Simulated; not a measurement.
Wanted: a large anisotropy of ε∞ with the onset over 2 eV, as computed with an electronic-structure code, LDA, independent particles, without spin-orbit coupling.

Task: Which candidate fits best?
A. Li2SiPbS4 (I-42m)
B. MgTe (F-43m)
C. LiF (Fm-3m)
D. PbF2 (Fm-3m)
E. Bi2Te3 (R-3m)

Result: A. Li2SiPbS4: onset 2.26 eV, n(1550 nm) = 2.91, ε∞ 8.18/8.31; LiF: onset 8.84 eV, n(1550 nm) = 1.47, ε∞ 2.15; MgTe: onset 2.22 eV, n(1550 nm) = 2.55, ε∞ 6.34; PbF2: onset 4.42 eV, n(1550 nm) = 1.97, ε∞ 3.85; Bi2Te3: onset 0.51 eV, n(1550 nm) = 8.36, ε∞ 47.57/45.08. Onset means α over 10⁴ cm⁻¹ along the first axis, or the direct gap if that lies higher, at a semilocal gap, which is as a rule too small; an indirect gap lets a real crystal absorb weakly lower down.

Measured cost of this study's runs, whether or not they are used above (cutoff 420 eV), on shared hosts:

| run | level | formula | atoms | k-mesh | dense mesh | hardware | wall time |
| --- | --- | --- | --- | --- | --- | --- | --- |
| SCF and bands | PBE | Li2SiPbS4 | 8 | 5×5×5 | – | 4 threads of Arm Neoverse V2 | 6.6 s |
| SCF and optical response | LDA | Li2SiPbS4 | 8 | 5×5×5 | 6×6×6 | 4 threads of Arm Neoverse V2 | 58 s |
| SCF and bands | PBE | LiF | 2 | 10×10×10 | – | 4 threads of Intel Xeon 6975P-C (Granite Rapids) | 0.33 s |
| SCF and optical response | LDA | LiF | 2 | 10×10×10 | 12×12×12 | 4 threads of Intel Xeon 6975P-C (Granite Rapids) | 1.3 s |
| SCF and bands | PBE | MgTe | 2 | 6×6×6 | – | 4 threads of Intel Xeon Platinum 8259CL at 2.50GHz (Skylake/Cascade Lake) | 1.5 s |
| SCF and optical response | LDA | MgTe | 2 | 6×6×6 | 8×8×8 | 4 threads of Intel Xeon Platinum 8259CL at 2.50GHz (Skylake/Cascade Lake) | 8.7 s |
| SCF and bands | PBE | PbF2 | 3 | 7×7×7 | – | 4 threads of Intel Xeon Platinum 8259CL at 2.50GHz (Skylake/Cascade Lake) | 1.1 s |
| SCF and optical response | LDA | PbF2 | 3 | 7×7×7 | 8×8×8 | 4 threads of Intel Xeon Platinum 8259CL at 2.50GHz (Skylake/Cascade Lake) | 6.4 s |
| SCF and bands | PBE | Bi2Te3 | 5 | 6×6×6 | – | 4 threads of Intel Xeon Platinum 8559C (Emerald Rapids) | 5.9 s |
| SCF and optical response | LDA | Bi2Te3 | 5 | 6×6×6 | 6×6×6 | 4 threads of Intel Xeon Platinum 8559C (Emerald Rapids) | 3.3 min |
